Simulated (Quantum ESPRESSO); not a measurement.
# BaF2 (Frankdicksonite): third-order response, part 2 of 2

Wanted: vibrational spectra of BaF2 (Frankdicksonite) from linear and non-linear response.

Quantum ESPRESSO 8.0 development, patched; DFT LDA, scalar-relativistic, plane waves, PseudoDojo norm-conserving pseudopotentials.

So far. Step 2 (A first look): A gap of 6.5 eV opens on this mesh, so the crystal is taken as an insulator; the start stands at -4.2 GPa. Step 4 (Ground state): The cell stands at -0.008 GPa, close enough for phonons. The relaxed cell has a = 6.060 Å (conventional setting).

### 5. Linear response at Γ

At q = 0 one unit cell holds all displacements; symmetry groups them into irreducible representations that are solved one by one. The response to a field gives ε∞ and the Born charges, which polar modes need. Third-order response adds the Raman tensors.

ph.in

```
phonons
 &inputph
    prefix='x',
    outdir='./tmp',
    fildyn='g.dyn',
    tr2_ph=1.0d-18,
    epsil=.true.,
    lraman=.true.,
    elop=.true.,
 /
0.000000000000 0.000000000000 0.000000000000
```

Launch:

```bash
$ OMP_NUM_THREADS=1 mpirun -n 4 ph.x -nk 4 -in ph.in > ph.out
```

Output:

```text
[banners, grids, parts of the stress and lines that vanish by symmetry left out]
[banner, memory and clock lines left out]
Program PHONON v.8.0dev

[...]
(   1q-points):
[...]
Exchange-correlation= PW
                           (   1   4   0   0   0   0   0)
[...]
kinetic-energy cut-off    =      84.0000  Ry
     charge density cut-off    =     336.0000  Ry
     convergence threshold     =      1.0E-18
[...]
Exchange-correlation= PW
                           (   1   4   0   0   0   0   0)
[...]
q = (   0.0000000   0.0000000   0.0000000 )
     49 Sym.Ops. (with q -> -q+G )
     G cutoff =  558.0632  (  39189 G-vectors)     FFT grid: ( 48, 48, 48)
     number of k points=    29
[...]
Mode symmetry, O_h (m-3m)  point group:
[...]
Dielectric constant
[...]
End of electric fields calculation
          Dielectric constant in cartesian axis
          (       2.449198968       0.000000000       0.000000000 )
          (       0.000000000       2.449198968       0.000000000 )
          (       0.000000000       0.000000000       2.449198968 )
          Effective charges (d Force / dE) in cartesian axis without acoustic sum rule applied (asr)
           atom    1  Ba    Mean Z*:        2.61765
      Ex  (        2.61765        0.00000        0.00000 )
      Ey  (        0.00000        2.61765       -0.00000 )
      Ez  (        0.00000       -0.00000        2.61765 )
           atom    2  F     Mean Z*:       -1.30876
      Ex  (       -1.30876        0.00000       -0.00000 )
      Ey  (        0.00000       -1.30876       -0.00000 )
      Ez  (       -0.00000       -0.00000       -1.30876 )
           atom    3  F     Mean Z*:       -1.30876
      Ex  (       -1.30876       -0.00000        0.00000 )
      Ey  (       -0.00000       -1.30876       -0.00000 )
      Ez  (        0.00000       -0.00000       -1.30876 )
          Effective charges Sum: Mean:        0.00013
[...]
Effective charges (d Force / dE) in cartesian axis with asr applied:
           atom    1  Ba    Mean Z*:        2.61761
[...]
atom    2  F     Mean Z*:       -1.30880
[...]
atom    3  F     Mean Z*:       -1.30880
[...]
Dielectric constant from finite-differences
          (       2.449188440       0.000000000      -0.000000000 )
          (       0.000000000       2.449188440      -0.000000000 )
          (       0.000000000      -0.000000000       2.449188440 )
[...]
(      -0.000000000      -0.000000000      -0.000000000 )
          (      -0.000000000      -0.000000000      -0.000000000 )
          (      -0.000000000       0.000000000       0.000000000 )
          (       0.000000000      -0.000000000       0.000000000 )
          (       0.000000000      -0.000000000       0.000000000 )
          (      -0.000000000      -0.000000000       0.000000000 )
          (      -0.000000000      -0.000000000       0.000000000 )
          (      -0.000000000      -0.000000000      -0.000000000 )
[...]
(       0.000000000       0.000000000      -0.000000000 )
          (       0.119603599      -0.000000000      -0.000000000 )
          (      -0.000000000       0.119603599       0.000000000 )
          (       0.119603599      -0.000000000      -0.000000000 )
          (       0.000000000       0.000000000       0.000000000 )
[...]
Representation #   1 modes #   1   2   3
[...]
End of self-consistent calculation
     Convergence has been achieved
     Representation #   2 modes #   4   5   6
[...]
End of self-consistent calculation
     Convergence has been achieved
     Representation #   3 modes #   7   8   9
[...]
End of self-consistent calculation
     Convergence has been achieved
[...]
Dielectric constant in cartesian axis
          (       2.449198968       0.000000000       0.000000000 )
          (       0.000000000       2.449198968       0.000000000 )
          (       0.000000000       0.000000000       2.449198968 )
          Effective charges (d Force / dE) in cartesian axis without acoustic sum rule applied (asr)
           atom    1  Ba    Mean Z*:        2.61765
      Ex  (        2.61765        0.00000        0.00000 )
      Ey  (        0.00000        2.61765       -0.00000 )
      Ez  (        0.00000       -0.00000        2.61765 )
           atom    2  F     Mean Z*:       -1.30876
      Ex  (       -1.30876        0.00000       -0.00000 )
      Ey  (        0.00000       -1.30876       -0.00000 )
      Ez  (       -0.00000       -0.00000       -1.30876 )
           atom    3  F     Mean Z*:       -1.30876
      Ex  (       -1.30876       -0.00000        0.00000 )
      Ey  (       -0.00000       -1.30876       -0.00000 )
      Ez  (        0.00000       -0.00000       -1.30876 )
          Effective charges Sum: Mean:        0.00013
[...]
Effective charges (d Force / dE) in cartesian axis with asr applied:
           atom    1  Ba    Mean Z*:        2.61761
[...]
atom    2  F     Mean Z*:       -1.30880
[...]
atom    3  F     Mean Z*:       -1.30880
[...]
q = (    0.000000000   0.000000000   0.000000000 )
[...]
freq (    1) =      -0.033261 [THz] =      -1.109452 [cm-1]
     freq (    2) =      -0.033261 [THz] =      -1.109452 [cm-1]
     freq (    3) =      -0.033261 [THz] =      -1.109452 [cm-1]
     freq (    4) =       6.061257 [THz] =     202.181784 [cm-1]
     freq (    5) =       6.061257 [THz] =     202.181784 [cm-1]
     freq (    6) =       6.061257 [THz] =     202.181784 [cm-1]
     freq (    7) =       7.757515 [THz] =     258.762862 [cm-1]
     freq (    8) =       7.757515 [THz] =     258.762862 [cm-1]
     freq (    9) =       7.757515 [THz] =     258.762862 [cm-1]
[...]
Mode symmetry, O_h (m-3m)  point group:
     freq (   1-   3) =         -1.1  [cm-1]   --> T_1u G_15  G_4- I
     freq (   4-   6) =        202.2  [cm-1]   --> T_1u G_15  G_4- I
     freq (   7-   9) =        258.8  [cm-1]   --> T_2g G_25' G_5+ R
```

It took 26 min on 4 MPI ranks of AMD EPYC (Zen 3), shared host; 1.7 h of CPU time.

Read from the output:

* miss of the charge sum rule: 1.30e-4 e
* largest acoustic frequency at the zone centre before the sum rule: -1.11 cm⁻¹
* highest optical zone-centre mode (no LO-TO term): 258.8 cm⁻¹
* lowest optical zone-centre mode: 202.2 cm⁻¹
* mean high-frequency dielectric constant: 2.449
* largest Born charge in size (third of the trace): 2.618 e

Born charge (rows field, columns displacement), before the sum rule (e), principal values of the symmetric part by kind of site:

```csv
atom,atoms with these values,low,middle,high,mean
Ba1,1,2.62,2.62,2.62,2.62
F2,2,-1.31,-1.31,-1.31,-1.31
```

In full for F2:

```
-1.31  0.00  0.00
 0.00 -1.31  0.00
 0.00  0.00 -1.31
```

High-frequency dielectric tensor:

```
2.45 0.00 0.00
0.00 2.45 0.00
0.00 0.00 2.45
```

The acoustic modes at Γ come out as far as 1.1 cm⁻¹ from zero, where they should vanish, a small numerical error; the Born charges miss their sum rule by 1.3e-4 e, which is good.

### 6. Zone-centre analysis

A rigid shift of the crystal must cost nothing, but grids and finite bases break this; the acoustic sum rule is imposed before the matrix is diagonalised again. With Born charges the intensities follow, and the static dielectric tensor.

dynmat.in

```
 &input
    fildyn='g.dyn',
    asr='simple',
    fileig='dynmat.eig',
    lperm=.true.,
 /
```

Launch:

```bash
$ dynmat.x -in dynmat.in > dynmat.out
```

Output:

```text
[banner, memory and clock lines left out]
Program DYNMAT v.8.0dev

     Reading Dynamical Matrix from file g.dyn
     ...Force constants read
     ...epsilon and Z* read
     ...Raman cross sections read
     A direction for q was not specified:TO-LO splitting will be absent

     Polarizability (A^3 units)
     multiply by 0.674279 for Clausius-Mossotti correction (not under assume_isolated = 'mt')
         6.415970    0.000000    0.000000
         0.000000    6.415970    0.000000
         0.000000    0.000000    6.415970

     IR activities are in (D/A)^2/amu units
     Raman activities are in A^4/amu units
     multiply Raman by 0.206708 for Clausius-Mossotti correction (not under assume_isolated = 'mt')

# mode   [cm-1]    [THz]      IR          Raman   depol.fact
    1     -0.00   -0.0000    0.0000         0.0000    0.5034
    2     -0.00   -0.0000    0.0000         0.0000    0.7259
    3      0.00    0.0000    0.0000         0.0000    0.6615
    4    202.19    6.0616    5.3115         0.0000    0.6684
    5    202.19    6.0616    5.3115         0.0000    0.7320
    6    202.19    6.0616    5.3115         0.0000    0.6173
    7    258.77    7.7579    0.0000         2.2135    0.7500
    8    258.77    7.7579    0.0000         2.2135    0.7500
    9    258.77    7.7579    0.0000         2.2135    0.7500

Electronic dielectric permittivity tensor (relative, adimensional)
         2.449199    0.000000    0.000000
         0.000000    2.449199    0.000000
         0.000000    0.000000    2.449199

 ... with zone-center polar mode contributions
         7.429883    0.000000    0.000000
         0.000000    7.429883   -0.000000
         0.000000   -0.000000    7.429883

)
 **************************************************************************
```

Wall time 0.84 s (1 thread).

Read from the output:

```yaml
mean_static_dielectric_constant: 7.430
```

Unit eigenvectors of the mass-weighted matrix after the sum rule; no LO-TO term. The modes at Γ (shares of kinetic energy by element, %):

```csv
mode,frequency (cm⁻¹),symmetry,Ba %,F %
1,0.0,acoustic,78,22
2,0.0,acoustic,78,22
3,0.0,acoustic,78,22
4,202.2,T1u,22,78
5,202.2,T1u,22,78
6,202.2,T1u,22,78
7,258.8,T2g,0,100
8,258.8,T2g,0,100
9,258.8,T2g,0,100
```

Displacements in mode 5 (202.2 cm⁻¹), the largest set to 1:
```
Ba1  0.00  0.00 -0.28
F2   0.00 -0.01  1.00
F3   0.00 -0.01  1.00
```

Displacements in mode 8 (258.8 cm⁻¹), the largest set to 1:
```
Ba1  0.00  0.00  0.00
F2  -0.02  0.06  1.00
F3   0.02 -0.06 -1.00
```

Degenerate modes summed, no LO-TO term. Infrared lines, with heights relative to the strongest:

```csv
position (cm⁻¹),lines merged,label,"IR intensity, relative"
202,3,T1u,100
259,3,T2g,0.0
```

Degenerate modes summed. Lines of the Raman spectrum (strongest = 100):

```csv
position (cm⁻¹),lines merged,label,"Raman activity, relative"
202,3,T1u,0.0
259,3,T2g,100
```

Static dielectric tensor (ions relaxed, fixed cell):

```
7.43 0.00 0.00
0.00 7.43 0.00
0.00 0.00 7.43
```

The rule moves no optical mode by more than 0.1 cm⁻¹.

### 7. Sum rules set otherwise (asr crystal)

The rule can be imposed in more than one way; the choices should agree where the raw error is small.

dynmat.in

```
 &input
    fildyn='g.dyn',
    asr='crystal',
    fileig='dynmat.eig',
    lperm=.true.,
 /
```

Launch:

```bash
$ dynmat.x -in dynmat.in > dynmat.out
```

Output:

```text
[banner, memory and clock lines left out]
Program DYNMAT v.8.0dev

     Reading Dynamical Matrix from file g.dyn
     ...Force constants read
     ...epsilon and Z* read
     ...Raman cross sections read
     Acoustic Sum Rule: || Z*(ASR) - Z*(orig)|| =    1.322906E-04
     Acoustic Sum Rule: ||dyn(ASR) - dyn(orig)||=    1.523498E-05
     A direction for q was not specified:TO-LO splitting will be absent

     Polarizability (A^3 units)
     multiply by 0.674279 for Clausius-Mossotti correction (not under assume_isolated = 'mt')
         6.415970    0.000000    0.000000
         0.000000    6.415970    0.000000
         0.000000    0.000000    6.415970

     IR activities are in (D/A)^2/amu units
     Raman activities are in A^4/amu units
     multiply Raman by 0.206708 for Clausius-Mossotti correction (not under assume_isolated = 'mt')

# mode   [cm-1]    [THz]      IR          Raman   depol.fact
    1     -0.00   -0.0000    0.0000         0.0000    0.6955
    2      0.00    0.0000    0.0000         0.0000    0.6701
    3      0.00    0.0000    0.0000         0.0000    0.4525
    4    202.19    6.0616    5.3115         0.0000    0.7477
    5    202.19    6.0616    5.3115         0.0000    0.7488
    6    202.19    6.0616    5.3115         0.0000    0.5961
    7    258.76    7.7575    0.0000         2.2135    0.7500
    8    258.76    7.7575    0.0000         2.2135    0.7500
    9    258.76    7.7575    0.0000         2.2135    0.7500

Electronic dielectric permittivity tensor (relative, adimensional)
         2.449199    0.000000    0.000000
         0.000000    2.449199    0.000000
         0.000000    0.000000    2.449199

 ... with zone-center polar mode contributions
         7.429955    0.000000    0.000000
         0.000000    7.429955    0.000000
         0.000000   -0.000000    7.429955
```

Wall time 0.77 s (1 thread).

Read from the output:

```
mean static dielectric constant : 7.43
```

Zone-centre frequencies as printed; negative means imaginary. Modes:

```csv
mode,frequency (cm⁻¹)
1,0
2,0
3,0
4,202.2
5,202.2
6,202.2
7,258.8
8,258.8
9,258.8
```

Against the first rule no mode moves by more than 0.1 cm⁻¹.

### 8. Sum rules set otherwise: a sum rule for molecules or wires on a crystal

This rule also removes rotations, which suits wires and not a crystal; it is tried to see the harm.

dynmat.in

```
 &input
    fildyn='g.dyn',
    asr='one-dim',
    fileig='dynmat.eig',
    lperm=.true.,
 /
```

Launch:

```bash
$ dynmat.x -in dynmat.in > dynmat.out
```

Output:

```text
[banner, memory and clock lines left out]
Program DYNMAT v.8.0dev

     Reading Dynamical Matrix from file g.dyn
     ...Force constants read
     ...epsilon and Z* read
     ...Raman cross sections read
asr rotation axis in 1D system=    3
     For the rotational sum rules    1 atoms are taken in another cell, next to their neighbours
     Acoustic Sum Rule: || Z*(ASR) - Z*(orig)|| =    1.322906E-04
     Acoustic Sum Rule: ||dyn(ASR) - dyn(orig)||=    9.628139E-02
     Message from routine dynmat:
     WARNING: the charges keep any dipole. Ignore the strengths of the modes set to zero; with q typed a rigid rotation may get a frequency
     A direction for q was not specified:TO-LO splitting will be absent

     Polarizability (A^3 units)
     multiply by 0.674279 for Clausius-Mossotti correction (not under assume_isolated = 'mt')
         6.415970    0.000000    0.000000
         0.000000    6.415970    0.000000
         0.000000    0.000000    6.415970

     IR activities are in (D/A)^2/amu units
     Raman activities are in A^4/amu units
     multiply Raman by 0.206708 for Clausius-Mossotti correction (not under assume_isolated = 'mt')

# mode   [cm-1]    [THz]      IR          Raman   depol.fact
    1     -0.00   -0.0000    0.0000         0.0068    0.7500
    2     -0.00   -0.0000    0.0000         1.2751    0.7500
    3     -0.00   -0.0000    0.0000         0.9289    0.7500
    4      0.00    0.0000    0.0000         0.0028    0.7500
    5    202.19    6.0616    5.3115         0.0000    0.7500
    6    202.19    6.0616    5.3115         0.0000    0.7500
    7    202.19    6.0616    5.3115         0.0000    0.7500
    8    258.76    7.7575    0.0000         2.2135    0.7500
    9    258.76    7.7575    0.0000         2.2135    0.7500

Electronic dielectric permittivity tensor (relative, adimensional)
         2.449199    0.000000    0.000000
         0.000000    2.449199    0.000000
         0.000000    0.000000    2.449199

 ... with zone-center polar mode contributions
         7.429955   -0.000000   -0.000000
        -0.000000    7.429955    0.000000
         0.000000    0.000000    7.429955
```

The job ended after 0.82 s (1 thread).

The program raised no error, yet the settings are not those of a careful run.

The fault: a sum rule for molecules or wires on a crystal; 1 optical mode is projected out to zero frequency, as if it were a rotation.

For a crystal the rule has to be 'simple' or 'crystal'.

Zone-centre frequencies as printed; negative means imaginary. Modes:

```csv
mode,frequency (cm⁻¹)
1,0
2,0
3,0
4,0
5,202.2
6,202.2
7,202.2
8,258.8
9,258.8
```

### 9. The LO-TO splitting (1 0 0)

A longitudinal polar mode sets up a macroscopic field that stiffens it; the term hangs on the direction from which q goes to zero.

dynmat.in

```
 &input
    fildyn='g.dyn',
    asr='simple',
    fileig='dynmat.eig',
    q(1)=1.0,
    q(2)=0.0,
    q(3)=0.0,
 /
```

Launch:

```bash
$ dynmat.x -in dynmat.in > dynmat.out
```

Output:

```text
[banner, memory and clock lines left out]
Program DYNMAT v.8.0dev

     Reading Dynamical Matrix from file g.dyn
     ...Force constants read
     ...epsilon and Z* read
     ...Raman cross sections read

     Polarizability (A^3 units)
     multiply by 0.674279 for Clausius-Mossotti correction (not under assume_isolated = 'mt')
         6.415970    0.000000    0.000000
         0.000000    6.415970    0.000000
         0.000000    0.000000    6.415970

     IR activities are in (D/A)^2/amu units
     Raman activities are in A^4/amu units
     multiply Raman by 0.206708 for Clausius-Mossotti correction (not under assume_isolated = 'mt')

# mode   [cm-1]    [THz]      IR          Raman   depol.fact
    1     -0.00   -0.0000    0.0000         0.0000    0.7435
    2      0.00    0.0000    0.0000         0.0000    0.7245
    3      0.00    0.0000    0.0000         0.0000    0.4404
    4    202.19    6.0616    5.3115         0.0000    0.7076
    5    202.19    6.0616    5.3115         0.0000    0.7324
    6    258.77    7.7579    0.0000         2.2135    0.7500
    7    258.77    7.7579    0.0000         2.2135    0.7500
    8    258.77    7.7579    0.0000         2.2135    0.7500
    9    352.17   10.5577    5.3115         0.0000    0.6275

[end of the log left out, with the tail of the file of modes that dynmat.x writes under the same name]
```

Run time: 0.82 s. Hardware: 1 thread.

This step gave:

```
highest mode moved by the LO-TO term : 352.2 cm⁻¹
```

Zone-centre frequencies as printed; negative means imaginary. Modes:

```csv
mode,frequency (cm⁻¹)
1,0
2,0
3,0
4,202.2
5,202.2
6,258.8
7,258.8
8,258.8
9,352.2
```

The field moves one mode, from 202 to 352 cm⁻¹; the others stay.

### 10. Outcome

| Property | Result |
| --- | --- |
| space group after relaxation | Fm-3m |
| volume per atom | 18.5 Å³ |
| gap on the k-mesh | 6.71 eV |
| highest optical zone-centre mode (no LO-TO term) | 258.8 cm⁻¹ |
| lowest optical zone-centre mode | 202.2 cm⁻¹ |
| highest mode moved by the LO-TO term | 352.2 cm⁻¹ |
| mean high-frequency dielectric constant | 2.45 |
| largest Born charge in size (third of the trace) | 2.62 e |
| mean static dielectric constant | 7.43 |
| imaginary optical modes at the zone centre (no q mesh in this session) | none |

In words: The largest Raman activity of BaF2 (Frankdicksonite) lies at 259 cm⁻¹ and the strongest infrared line at 202 cm⁻¹ (transverse modes). At the LDA level the optical modes of BaF2 (Frankdicksonite) at the zone centre (no LO-TO term) run from 202 to 259 cm⁻¹. Along the directions run, the highest mode that the macroscopic field moves lies at 352 cm⁻¹. Lattice motion raises the mean dielectric constant from 2.449 to 7.430. The Born charge of Ba is 2.618 e against a formal charge of +2, somewhat above it. Of the 6 optical modes, 3 are infrared active alone and 3 are Raman active alone; inversion symmetry keeps the two sets apart. These are harmonic frequencies at zero temperature: anharmonic shifts and linewidths and thermal expansion are left out. Spin-orbit coupling is left out, which can matter for the heavy elements here. The build is a development version in which the Raman tensors of release 7.5 are mended; dynmat.x leaves out the electro-optic term of LO lines.

[Host names and launcher messages were left out of these logs when they were recorded.]

[Logs are printed without paths, hosts, clocks, repeated set-up lines and the standing remarks that a program may print on its own settings, such as how far it seeks lower states.]

[Hosts, paths, dates, database ids (printed as entryN), source tags and the programs' standing remarks are cut or masked in the printed files.]
